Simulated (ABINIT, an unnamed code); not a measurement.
Two runs on AlN (P6_3/mmc).

```xyz
4
Lattice="3.3121 0.0000 0.0000 -1.6561 2.8684 0.0000 0.0000 0.0000 4.1876" Properties=species:S:1:pos:R:3 pbc="T T T"
Al    0.0000    1.9123    3.1407
Al    1.6561    0.9561    1.0469
N     0.0000    1.9123    1.0469
N     1.6561    0.9561    3.1407
```

The cell and positions are those that the Materials Project relaxed with its own functionals (PBE, PBE+U or r2SCAN), kept fixed. This is not the form that AlN usually takes at ambient conditions.

The first (ABINIT, G0W0 on LDA, norm-conserving files, 3×3×2 mesh, 34 bands, screening to 114.3 eV, Godby-Needs plasmon pole) moved the gap on the mesh from 3.30 eV to 4.40 eV.

What gap does the second give (ABINIT, one-shot COHSEX on LDA, norm-conserving files, 3×3×2 mesh, 34 bands, screening to 114.3 eV, static)?

5.62 eV, that is +1.22 eV from the first. The static limit lacks the factor Z and usually overshoots.

In the one-shot COHSEX run levels were corrected at 1 k point alone, so a gap called «on the mesh» is the least over those, and an edge elsewhere would be missed.

The 3×3×2 mesh is coarse for this cell, which bears on the long-range parts of exchange and screening.

Measured cost of this study's runs, whether or not they are used above (ABINIT, LDA, AlN, 4 atoms, cutoff 36 Ha), all on 1 thread of Arm Neoverse V1, shared host:

| run | k-mesh | bands | screening cutoff | frequencies | wall time |
| --- | --- | --- | --- | --- | --- |
| SCF | 6×6×6 | – | – | – | 30 s |
| states at fixed density | 3×3×2 | 78 | – | – | 28 s |
| screening | 3×3×2 | 34 | 4.2 Ha | plasmon pole | 5.4 s |
| G0W0 self-energy | 3×3×2 | 34 | 4.2 Ha | plasmon pole | 2.9 s |
| one-shot COHSEX self-energy | 3×3×2 | 34 | 4.2 Ha | – | 2.2 s |

Each time is that of one step. Some steps read the files of earlier runs, which need not all be listed here.

[Paths, hosts, dates, memory and timing lines, banners, echoed tables and standing remarks are left out of the program output.]

[Logs are printed without paths, hosts, clocks, repeated set-up lines and the standing remarks that a program may print on its own settings, such as how far it seeks lower states.]

[Runs of the session that timed out or met a known fault of the program may be left out.]

[Hosts, paths, dates, database ids (printed as entryN), source tags and the programs' standing remarks are cut or masked in the printed files.]

[G0W0 gaps are taken among the corrected bands and points alone; a level outside them can change the order at an edge.]

[Where the unnamed code stands beside ABINIT at settings called matched, ABINIT's density can come from a denser mesh and the files from another edition; pairs whose starting gaps differed by over 0.03 eV were left out, so agreement reads better than it is.]
